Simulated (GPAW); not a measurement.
# TiAg: optical spectrum from first principles

Aim: the dielectric function of TiAg, and the optical constants that follow from it.

Program: GPAW 26.7.0. Level of theory: DFT, PBE, plane-wave PAW (GPAW data sets), scalar-relativistic, RPA, optical limit. Results are calculated unless marked as measured.

**1. Set-up**

It takes space group P4/mmm (No. 123, tetragonal). The conventional cell has a = 2.902 Å, b = 2.902 Å, c = 4.077 Å, α = 90.00°, β = 90.00°, γ = 90.00°. Nearest to Ag lie 8 Ti at 2.89 Å and 4 Ag at 2.90 Å. Ti has 8 Ag at 2.89 Å and 4 Ti at 2.90 Å nearest. Farther neighbours are not listed.

**2. Ground state**

First the ground state: is it a metal or has it a gap?

This step: DFT, PBE, plane-wave PAW (GPAW data sets), scalar-relativistic, ground state (GPAW 26.7.0).

Input file gs.py:

```python
from ase import Atoms
from ase.dft.bandgap import bandgap
from gpaw import GPAW, PW, FermiDirac

atoms = Atoms(['Ag', 'Ti'],
              cell=[[2.902000000000, 0.000000000000, 0.000000000000],
                    [0.000000000000, 2.902000000000, 0.000000000000],
                    [0.000000000000, 0.000000000000, 4.077000000000]],
              scaled_positions=[[0.000000000000, 0.000000000000, 0.000000000000],
                                [0.500000000000, 0.500000000000, 0.500000000000]],
              pbc=[True, True, True])
atoms.calc = GPAW(mode=PW(500), xc='PBE', kpts={'size': (8, 8, 6), 'gamma': True},
                  occupations=FermiDirac(0.05), maxiter=150, txt='gs.txt')
print('energy (eV)', atoms.get_potential_energy())
print('Fermi level (eV)', atoms.calc.get_fermi_level())
print('valence electrons', atoms.calc.get_number_of_electrons())
print('gap (eV)', bandgap(atoms.calc, output=None)[0])
print('direct gap (eV)', bandgap(atoms.calc, direct=True, output=None)[0])
atoms.calc.write('gs.gpw')
```

Command:

```bash
$ OMP_NUM_THREADS=1 python gs.py
```

Numbers of over 12 decimals in the logs are rounded to 6 here.

The log of the run:

```text
__  _  _
 | _ |_)|_||  |
 |__||  | ||/\| - 26.7.0

Versions:
  Python: 3.12.14
  ASE:    3.29.0
  Numpy:  2.5.5
  Scipy:  1.18.1
  Libxc:  7.0.0

Input parameters:
  mode=PW(ecut=500.0),
  kpts=MonkhorstPack(size=(8, 8, 6), gamma=True),
  maxiter=150,
  occupations=Occupations(name='fermi-dirac', width=0.05, fixmagmom=False),
  xc=XC(name='PBE')

Diagonalizing LCAO Hamiltonian
Converting LCAO to pw mode
   .------.
  /|      |
 * |      |
 | | Ti   |
 | |      |
 | .------.
 |/      /
 Ag-----*

Atoms  # Å, Bohr magnetons
|   | symbol |        x |        y |        z |    initial magnetic moments |
| 0 |     Ag | 0.000000 | 0.000000 | 0.000000 | ( 0.0000,  0.0000,  0.0000) |
| 1 |     Ti | 1.451000 | 1.451000 | 2.038500 | ( 0.0000,  0.0000,  0.0000) |

Unit cell  # Å
| periodic |        x |        y |        z |  lengths |    angles |
|      yes | 2.902000 | 0.000000 | 0.000000 | 2.902000 | 90.000000 |
|      yes | 0.000000 | 2.902000 | 0.000000 | 2.902000 | 90.000000 |
|      yes | 0.000000 | 0.000000 | 4.077000 | 4.077000 | 90.000000 |

Number of symmetries: 16
Symmetry operations  # r_c * U_cc + t_c -> r_c
|    | kind |            matrix            |
|  0 |  E   |  1, 0, 0,  0, 1, 0,  0, 0, 1 |
|  1 |  σ   |  1, 0, 0,  0, 1, 0,  0, 0,-1 |
|  2 |  σ   |  1, 0, 0,  0,-1, 0,  0, 0, 1 |
|  3 |  C2  |  1, 0, 0,  0,-1, 0,  0, 0,-1 |
|  4 |  σ   |  0, 1, 0,  1, 0, 0,  0, 0, 1 |
|  5 |  C2  |  0, 1, 0,  1, 0, 0,  0, 0,-1 |
|  6 |  C4  |  0, 1, 0, -1, 0, 0,  0, 0, 1 |
|  7 |  S4  |  0, 1, 0, -1, 0, 0,  0, 0,-1 |
|  8 |  C4  |  0,-1, 0,  1, 0, 0,  0, 0, 1 |
|  9 |  S4  |  0,-1, 0,  1, 0, 0,  0, 0,-1 |
| 10 |  σ   |  0,-1, 0, -1, 0, 0,  0, 0, 1 |
| 11 |  C2  |  0,-1, 0, -1, 0, 0,  0, 0,-1 |
| 12 |  σ   | -1, 0, 0,  0, 1, 0,  0, 0, 1 |
| 13 |  C2  | -1, 0, 0,  0, 1, 0,  0, 0,-1 |
| 14 |  C2  | -1, 0, 0,  0,-1, 0,  0, 0, 1 |
| 15 |  i   | -1, 0, 0,  0,-1, 0,  0, 0,-1 |

BZ-sampling:
  Number of BZ points: 384
  Number of IBZ points: 60

  Monkhorst-Pack size: [8, 8, 6]
  Monkhorst-Pack shift: [0.0625, 0.0625, 0.083333]

K-points  # in reciprocal-cell coordinates
|     |                                coordinates |     weight |
|   0 | (  0.00000000,   0.00000000,   0.00000000) | 0.00260417 |
|   1 | (  0.00000000,   0.00000000,   0.16666667) | 0.00520833 |
|   2 | (  0.00000000,   0.00000000,   0.33333333) | 0.00520833 |
|   3 | (  0.00000000,   0.00000000,   0.50000000) | 0.00260417 |
|   4 | (  0.12500000,   0.00000000,   0.00000000) | 0.01041667 |
|   5 | (  0.12500000,   0.00000000,   0.16666667) | 0.02083333 |
|   6 | (  0.12500000,   0.00000000,   0.33333333) | 0.02083333 |
|   7 | (  0.12500000,   0.00000000,   0.50000000) | 0.01041667 |
|   8 | (  0.12500000,   0.12500000,   0.00000000) | 0.01041667 |
|   9 | (  0.12500000,   0.12500000,   0.16666667) | 0.02083333 |
| ... |                                            |            |
|  59 | (  0.50000000,   0.50000000,   0.50000000) | 0.00260417 |

Plane wave coefficients: 888
Cutoff: 500.0 eV

Spin-components: 1 (collinear spins)
Bands:           22
Projectors:      12
Spin-degeneracy: 2
Datatype:        complex128

Parallelization:
  kpt:    1
  domain: 1
  band:   1

Density:
  Valence electrons: 29.0
  Components: 1
  Grid points: [15 15 24]
  Charge: 0.0  # |e|

Potential:
  Grid points: [15 15 24]

species:
  Ag:
    name:    Silver
    id:
    Z:       47.0
    valence: 17
    core:    30
    charge:  0.0  # [|e|]
    compensation charges:
      type: gauss
      rc: 0.40  # [Å]
      lmax: 2
    cutoffs:
      filter: 2.35  # [Å]
      core: 2.19  # [Å]
    projectors
    | kind |    occ | energy [eV] | rcut [Å] |
    |   5s |  1.000 |      -4.401 |    1.286 |
    |   4p |  6.000 |     -58.577 |    1.328 |
    |   5p |  0.000 |      -0.738 |    1.328 |
    |   4d | 10.000 |      -7.446 |    1.180 |
    |    s |        |      22.811 |    1.286 |
    |    d |        |      19.766 |    1.180 |

    Using partial waves for Ag as LCAO basis

  Ti:
    name:    Titanium
    id:
    Z:       22.0
    valence: 12
    core:    10
    charge:  0.0  # [|e|]
    compensation charges:
      type: gauss
      rc: 0.38  # [Å]
      lmax: 2
    cutoffs:
      filter: 2.23  # [Å]
      core: 1.02  # [Å]
    projectors
    | kind |    occ | energy [eV] | rcut [Å] |
    |   3s |  2.000 |     -62.623 |    1.270 |
    |   4s |  2.000 |      -4.466 |    1.270 |
    |   3p |  6.000 |     -38.862 |    1.058 |
    |   4p |  0.000 |      -1.466 |    1.058 |
    |   3d |  2.000 |      -4.258 |    1.058 |
    |    d |        |      22.953 |    1.058 |

    Using partial waves for Ti as LCAO basis

Reference energy: -167821.840635  # eV

eigensolver:
  PPCG
  Converge bands: occupied
  niter=2

density mixing:
  MSR1-Mixer
  Pratt-step length: 0.05
  Maximum mixing coefficient: 0.75
  Old densities: 10
  SVD Regularization: 0.005
  Good broyden scale: 1.0
  Trust region scale: 1.0
  Backstep threshold: 4.0
  History deletion threshold: 6.0
  Fourier metric: weight=20.0, sigma=0.015

occupation numbers:
  Fermi-Dirac:
    width: 0.0500  # eV

poisson solver:
  ecut: 4000.0  # eV

xc functional:
  name: PBE with 2 nearest neighbor stencil

convergence criteria:
- Maximum [total energy] change in last 3 cyles: 0.0005 eV / valence electron
- Maximum integral of absolute [dens]ity change: 0.0001 electrons / valence electron
- Maximum integral of absolute [eigenst]ate change: 4e-08 eV^2 / valence electron
maximum number of iterations: 150

SCF iterations
|iter     |      energy | eigst |  dens |
|iter:   1||  -11.023752 | -0.08 |       |
|iter:   2||  -10.245623 | -2.05 | -1.06 |
|iter:   3||   -9.535766 | -1.92 | -1.20 |
|iter:   4||   -9.352256 | -2.06 | -1.49 |
|iter:   5||   -9.346338 | -3.84 | -2.07 |
|iter:   6||   -9.343574c| -3.66 | -2.25 |
|iter:   7||   -9.343559c| -4.70 | -2.90 |
|iter:   8||   -9.343551c| -6.08 | -3.56 |
|iter:   9||   -9.343553c| -6.85 | -4.03c|
|iter:  10||   -9.343553c| -8.20c| -4.69c|

Converged in 10 steps
SCF loop duration: 11.423 s (1.142 s/step)
Energy contributions relative to reference atoms: (reference = -167821.840635)

Energy contributions:
  Kinetic:          -1.606925
  Coulomb:          -0.319468
  Zero:              0.216412
  External:          0.000000
  Xc:               -7.621318
  Entropy:          -0.024507
  Spinorbit:         0.000000
  ----------------------------
  Free energy:      -9.355806
  Extrapolated:     -9.343553

dipole moment: (-9.209411, -9.209411, -12.938239)  # |e|*Ang

Fermi level: 8.699
Eigenvalues  # (at kpt = [0.000, 0.000, 0.000])
| band index |      eig [eV] | occ [0-2] |
|          0 |       -48.371 |     2.000 |
|        ... |               |           |
|          7 |         1.320 |     2.000 |
|          8 |         2.508 |     2.000 |
|          9 |         2.654 |     2.000 |
|         10 |         4.127 |     2.000 |
|         11 |         4.127 |     2.000 |
|         12 |         4.711 |     2.000 |
|         13 |         8.141 |     2.000 |
|         14 |         8.553 |     1.898 |
|         15 |        10.608 |     0.000 |
|         16 |        10.880 |     0.000 |
|         17 |        10.880 |     0.000 |
|         18 |        11.450 |     0.000 |
|         19 |        17.426 |     0.000 |
|         20 |        19.485 |     0.000 |
|         21 |        19.485 |     0.000 |

No gap
No difference between direct/indirect transitions

--- standard output ---
energy (eV) -9.343553
Fermi level (eV) 8.698890
valence electrons 29.0
gap (eV) 0.0
direct gap (eV) 0.0
```

It took 14 s on 1 thread of Intel Xeon Platinum 8488C (Sapphire Rapids), shared host; peak memory 0.16 GiB.

Numbers from this step:

| Property | Result |
| --- | --- |
| energy | -9.344 eV |
| Fermi energy | 8.699 eV |
| electrons | 29 |

There are states at the Fermi level within the smearing, so the occupations stay smeared and the carriers get a Drude term.

**3. Bands for the response**

At the fixed density, many empty bands are solved on the mesh of the response, since the spectrum sums over them.

This step: DFT, PBE, plane-wave PAW (GPAW data sets), scalar-relativistic, bands at fixed density (GPAW 26.7.0).

Input file nscf.py:

```python
from ase.dft.bandgap import bandgap
from gpaw import GPAW, FermiDirac

calc = GPAW('gs.gpw').fixed_density(kpts={'size': (14, 14, 10), 'gamma': True}, nbands=40, convergence={'bands': 34},
                                    occupations=FermiDirac(0.05), txt='nscf.txt')
print('gap (eV)', bandgap(calc, output=None)[0])
print('direct gap (eV)', bandgap(calc, direct=True, output=None)[0])
print('top band over the Fermi level (eV)', min(calc.get_eigenvalues(kpt=k)[33] for k in range(len(calc.get_ibz_k_points()))) - calc.get_fermi_level())
calc.write('full.gpw', mode='all')
```

Command:

```bash
$ OMP_NUM_THREADS=1 python nscf.py
```

The log of the run:

```text
Diagonalizing LCAO Hamiltonian
Converting LCAO to pw mode
convergence criteria:
- Maximum integral of absolute [eigenst]ate change: 4e-08 eV^2 / valence electron
maximum number of iterations: 150

SCF iterations
|iter     |      energy | eigst |  dens |
|iter:   1||             | +2.93 |       |
|iter:   2||             | +1.30 |       |
|iter:   3||             | +0.30 |       |
|iter:   4||             | -0.78 |       |
|iter:   5||             | -1.71 |       |
|iter:   6||             | -2.56 |       |
|iter:   7||             | -3.31 |       |
|iter:   8||             | -4.00 |       |
|iter:   9||             | -4.49 |       |
|iter:  10||             | -4.96 |       |
|iter:  11||             | -5.47 |       |
|iter:  12||             | -5.81 |       |
|iter:  13||             | -6.17 |       |
|iter:  14||             | -6.47 |       |
|iter:  15||             | -6.69 |       |
|iter:  16||             | -6.91 |       |
|iter:  17||             | -7.22 |       |
|iter:  18||             | -7.39 |       |
|iter:  19||             | -7.73c|       |
SCF steps: 19
  __  _  _
 | _ |_)|_||  |
 |__||  | ||/\| - 26.7.0

Versions:
  Python: 3.12.14
  ASE:    3.29.0
  Numpy:  2.5.5
  Scipy:  1.18.1
  Libxc:  7.0.0

Input parameters:
  mode=PW(ecut=500.0),
  convergence={'bands': 34},
  gpts=array([15, 15, 24]),
  kpts=MonkhorstPack(size=(14, 14, 10), gamma=True),
  maxiter=150,
  nbands=40,
  occupations=Occupations(name='fermi-dirac', width=0.05, fixmagmom=False),
  parallel={},
  xc=XC(name='PBE')

--- standard output ---
gap (eV) 0.0
direct gap (eV) 0.0
top band over the Fermi level (eV) 27.148952
```

Wall time 1.8 min (1 thread); peak memory 0.31 GiB.

[end of part 1 of 2]

[Machine, clock and banner lines and Python warnings are left out of the logs.]

[Logs are printed without paths, hosts, clocks, repeated set-up lines and the standing remarks that a program may print on its own settings, such as how far it seeks lower states.]

[Hosts, paths, dates, database ids (printed as entryN), source tags and the programs' standing remarks are cut or masked in the printed files.]
